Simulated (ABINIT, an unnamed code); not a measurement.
# Rb3Sb (Fm-3m): changed settings of a GW run in ABINIT, part 2 of 2

Aim: change inputs of a GW run on Rb3Sb (Fm-3m) and see what moves.

ABINIT 10.8.3; LDA and many-body steps on it, plane waves. Known limits of the many-body steps: not at the basis limit; screening runs away on this mesh; no spin-orbit coupling; coarse k mesh.

So far. Step 2 (Screening, 2×2×2 mesh, 140 bands, screening to 114.3 eV): Local fields lower ε∞ by 16 %. The value itself is an artefact of the mesh, where one narrow direct gap carries too much weight. Step 3 (Base): The gap on the mesh goes from 0.27 eV to 0.90 eV, a correction of +0.62 eV.

## Step 4: Scissors in G

Level of this step: G0W0 on LDA, plane waves, norm-conserving pseudopotentials (ABINIT).

The input, run.abi:

```
acell 3*1.0 Angstrom
rprim 
  -0.000000000000 4.431586290100 4.431586290100
  4.431586290100 -0.000000000000 4.431586290100
  4.431586290100 4.431586290100 -0.000000000000
ntypat 2
znucl 37 51
natom 4
typat 1 1 1 2
xred 
  0.000000000000 -0.000000000000 0.000000000000
  0.750000000000 0.750000000000 0.750000000000
  0.250000000000 0.250000000000 0.250000000000
  0.500000000000 0.500000000000 0.500000000000
pp_dirpath "pseudos"
pseudos "Rb.upf, Sb.upf"
ecut 40
ngkpt 2 2 2
nshiftk 1
shiftk 0 0 0
kptopt 1
chksymbreak 0
istwfk *1
occopt 1
irdwfk 1
optdriver 4
nband 140
gwcalctyp 0
ecutsigx 40
symsigma 1
nkptgw 2
kptgw 
  0.5000000000 0.5000000000 0.0000000000
  0.0000000000 0.0000000000 0.0000000000
bdgw 
  24 27
  23 28
ecuteps 4.2
irdscr 1
ppmodel 1
mbpt_sciss 1.0 eV
indata_prefix "in"
outdata_prefix "out"
tmpdata_prefix "tmp"
```

Run with:

```bash
$ OMP_NUM_THREADS=1 mpirun -n 4 abinit run.abi > log
```

Log:

```text
.Version 10.8.3 of ABINIT. v10.8.2 released Aug 2026.

 Symmetries : space group Fm -3 m (#225); Bravais cF (face-center cubic)
[... echo of the input left out ...]
== DATASET  1 ==================================================================
-   mpi_nproc: 4, omp_nthreads: 1 (-1 if OMP is not activated)

--- !DatasetInfo
iteration_state: {dtset: 1, }
dimensions: {natom: 4, nkpt: 3, mband: 140, nsppol: 1, nspinor: 1, nspden: 1, mpw: 14211, }
cutoff_energies: {ecut:  40.0, pawecutdg:  -1.0, }
electrons: {nelect:   5.00000000E+01, charge:   0.00000000E+00, occopt:   1.00000000E+00, tsmear:   1.00000000E-02, }

 SIGMA: Calculation of the GW corrections

 Based on a program developped by R.W. Godby, V. Olevano, G. Onida, and L. Reining.
 Incorporated in ABINIT by V. Olevano, G.-M. Rignanese, and M. Torrent.
.Using double precision arithmetic ; gwpc =  8

[... cell and pseudopotentials left out ...]
--------------------------------------------------------------------------------

 ==== K-mesh for the wavefunctions ====
 Number of points in the irreducible wedge :     3
[... list of points left out ...]
 Together with 48 symmetry operations and time-reversal symmetry
 yields     8 points in the full Brillouin Zone.

 ==== Q-mesh for screening function ====
 Number of points in the irreducible wedge :     3
[... list of points left out ...]
 Together with 48 symmetry operations and time-reversal symmetry
 yields     8 points in the full Brillouin Zone.

 vcoul_init : cutoff-mode = AUXILIARY_FUNCTION
 q-points for optical limit:   1
     1)      0.000010    0.000020    0.000030
 setmesh: FFT mesh size selected  =    72x   72x   72
          total number of points  =       373248

 Number of electrons calculated from density =   50.0000; Expected =   50.0000
[...]
max omega for Sigma on real axis  [eV]           0.00
 zcut for avoiding poles [eV]                     0.10
 scissor energy [eV]                              1.00

 EPSILON^-1 parameters (SCR file):
 dimension of the eps^-1 matrix on file            531
 dimension of the eps^-1 matrix used               531
 number of plane-waves for wavefunctions         14211
 number of bands                                   140
 number of q-points in IBZ                           3
 number of frequencies                               2
 number of real frequencies                          1
 number of imag frequencies                          1

 matrix elements of self-energy operator (all in [eV])

 Perturbative Calculation

--- !SelfEnergy_ee
iteration_state: {dtset: 1, }
kpoint     : [   0.500,    0.500,    0.000, ]
spin       : 1
KS_gap     :    1.338
QP_gap     :    1.984
Delta_QP_KS:    0.645
data: !SigmaeeData |
     Band     E0 <VxcDFT>   SigX SigC(E0)      Z dSigC/dE  Sig(E)    E-E0       E
       24   2.139 -10.399 -11.729   1.441   0.771  -0.297 -10.313   0.086   2.224
       25   2.139 -10.399 -11.729   1.441   0.771  -0.297 -10.313   0.086   2.224
       26   3.477  -7.506  -3.439  -3.404   0.796  -0.256  -6.775   0.731   4.208
[...]
--- !SelfEnergy_ee
iteration_state: {dtset: 1, }
kpoint     : [   0.000,    0.000,    0.000, ]
spin       : 1
KS_gap     :    0.440
QP_gap     :    1.168
Delta_QP_KS:    0.728
data: !SigmaeeData |
     Band     E0 <VxcDFT>   SigX SigC(E0)      Z dSigC/dE  Sig(E)    E-E0       E
[...]
27   4.308  -7.531  -3.343  -3.407   0.798  -0.253  -6.706   0.825   5.133
       28   4.308  -7.531  -3.343  -3.407   0.798  -0.253  -6.706   0.825   5.133

== END DATASET(S) ==============================================================
================================================================================

 -outvars: echo values of variables after computation  --------
           etotal      0.0000000000E+00
            nband         140
             nkpt           3
          spgroup         225
 [... the other variables as echoed above ...]

 Calculation completed.
```

Numbers from this step:

| Item | Value |
| --- | --- |
| G0W0 gap on the points computed | 1.017 eV |
| starting gap on the mesh | 0.2743 eV |
| k of the valence top | 0.5, 0.5, 0 |
| k of the conduction bottom | 0, 0, 0 |
| Z at the valence top | 0.771 |
| Z at the conduction bottom | 0.797 |
| least direct G0W0 gap on the computed points | 1.167 eV |

## Step 5: Unknown plasmon-pole model

run.abi, as its differences from that of step 4:

```diff
@@ -39,4 +39,3 @@
 irdscr 1
-ppmodel 1
-mbpt_sciss 1.0 eV
+ppmodel 7
 indata_prefix "in"
```

Log:

```text
.Version 10.8.3 of ABINIT. v10.8.2 released Aug 2026.

 Symmetries : space group Fm -3 m (#225); Bravais cF (face-center cubic)
================================================================================
 Values of the parameters that define the memory need of the present run
     intxc =       0    ionmov =       0      iscf =       7    lmnmax =       6
     lnmax =       6     mgfft =      72  mpssoang =       3    mqgrid =    3001
     natom =       4  nloc_mem =       1    nspden =       1   nspinor =       1
    nsppol =       1      nsym =      48    n1xccc =    2501    ntypat =       2
    occopt =       1   xclevel =       1
-    mband =         140        mffmem =           1         mkmem =           1
       mpw =       14211          nfft =      373248          nkpt =           3
================================================================================
  Rough estimation (10% accuracy) of disk space for files :
================================================================================

--------------------------------------------------------------------------------
------------- Echo of variables that govern the present computation ------------
--------------------------------------------------------------------------------
 -outvars: echo values of preprocessed input variables --------
            acell      1.8897261259E+00  1.8897261259E+00  1.8897261259E+00 Bohr

             bdgw          24      27      23      28
      chksymbreak           0
             ecut      4.00000000E+01 Hartree
          ecuteps      4.20000000E+00 Hartree
         ecutsigx      4.00000000E+01 Hartree
          ecutwfn      4.00000000E+01 Hartree
-          fftalg         312
           irdscr           1
           irdwfk           1

[...]
pspatm : epsatm=   34.43095479
         --- l  ekb(1:nproj) -->
[...]
pspatm: atomic psp has been read  and splines computed

- Sb Generated using ONCVPSP code by D. R. Hamann
- 51.00000  23.00000  180309                  znucl, zion, pspdat
12 -1012 2 -1 1416                            pspcod,pspxc,lmax,lloc,mmax
     nproj     2     2     2
  pspatm : epsatm=   28.31692806
         --- l  ekb(1:nproj) -->
[...]
1    3.688000   -0.447498
             2   -2.897051   -0.798973
 pspatm: atomic psp has been read  and splines computed

   6.58048962E+03                                ecore*ucvol(ha*bohr**3)
--------------------------------------------------------------------------------

 ==== K-mesh for the wavefunctions ====
 Number of points in the irreducible wedge :     3
 Reduced coordinates and weights :

     1)     0.00000000E+00  0.00000000E+00  0.00000000E+00       0.12500
     2)     5.00000000E-01  0.00000000E+00  0.00000000E+00       0.50000
     3)     5.00000000E-01  5.00000000E-01  0.00000000E+00       0.37500

 Together with 48 symmetry operations and time-reversal symmetry
 yields     8 points in the full Brillouin Zone.

 ==== Q-mesh for screening function ====
 Number of points in the irreducible wedge :     3
 Reduced coordinates and weights :

     1)     0.00000000E+00  0.00000000E+00  0.00000000E+00       0.12500
     2)     5.00000000E-01  0.00000000E+00  0.00000000E+00       0.50000
     3)     5.00000000E-01  5.00000000E-01  0.00000000E+00       0.37500

 Together with 48 symmetry operations and time-reversal symmetry
 yields     8 points in the full Brillouin Zone.

 vcoul_init : cutoff-mode = AUXILIARY_FUNCTION
 q-points for optical limit:   1
     1)      0.000010    0.000020    0.000030
 setmesh: FFT mesh size selected  =    72x   72x   72
          total number of points  =       373248

 Number of electrons calculated from density =   50.0000; Expected =   50.0000
 average of density, n =  0.042566
 r_s =    1.7767
 omega_plasma =   19.9016 [eV]

--- !BUG
message: |
    Wrong ppm%model: 7

--- !BUG
message: |
    Wrong ppm%model: 7

--- from the log ---
Wrong ppm%model: 7
```

The run stopped with an error.

The program's words: Wrong ppm%model: 7

The fault put into this input: unknown plasmon-pole model.

## Step 6: Side by side

```csv
run,mesh,bands,screening cutoff (eV),DFT gap (eV),gap on the mesh (eV),direct (eV),ε∞ used
base,2×2×2,140,114.3,0.274,0.899,1.050,114.28
scissors in G,2×2×2,140,114.3,0.274,1.017,1.167,114.28
```

## Step 7: Results

```json
{
 "base": "0.899 eV",
 "scissors in G": "1.017 eV",
 "known limits": "not at the basis limit; screening runs away on this mesh; no spin-orbit coupling; coarse k mesh"
}
```

In words: Scissors in G: +0.118 eV against base (keys changed: mbpt_sciss). Bands and cutoff are finite, so the gap is not at the basis limit. The miss can reach some tenths of an eV and take either sign; the mesh is an error of its own. In the G0W0 runs levels were corrected at 2 k points alone, so a gap called «on the mesh» is the least over those, and an edge elsewhere would be missed. The 2×2×2 mesh is coarse for this cell, which bears on the long-range parts of exchange and screening. For the LDA start: On this mesh the RPA ε∞ passes 90, more than nearly any semiconductor shows; a coarse mesh does this where one point with a narrow direct gap carries much weight. The screening is then too strong, and the G0W0 gap should not be taken as the material's. The many-body steps are scalar-relativistic: spin-orbit coupling is not in them.

[Paths, hosts, dates, memory and timing lines, banners, echoed tables and standing remarks are left out of the program output.]

[Logs are printed without paths, hosts, clocks, repeated set-up lines and the standing remarks that a program may print on its own settings, such as how far it seeks lower states.]

[Runs of the session that timed out or met a known fault of the program may be left out.]

[Hosts, paths, dates, database ids (printed as entryN), source tags and the programs' standing remarks are cut or masked in the printed files.]

[G0W0 gaps are taken among the corrected bands and points alone; a level outside them can change the order at an edge.]

[Where the unnamed code stands beside ABINIT at settings called matched, ABINIT's density can come from a denser mesh and the files from another edition; pairs whose starting gaps differed by over 0.03 eV were left out, so agreement reads better than it is.]
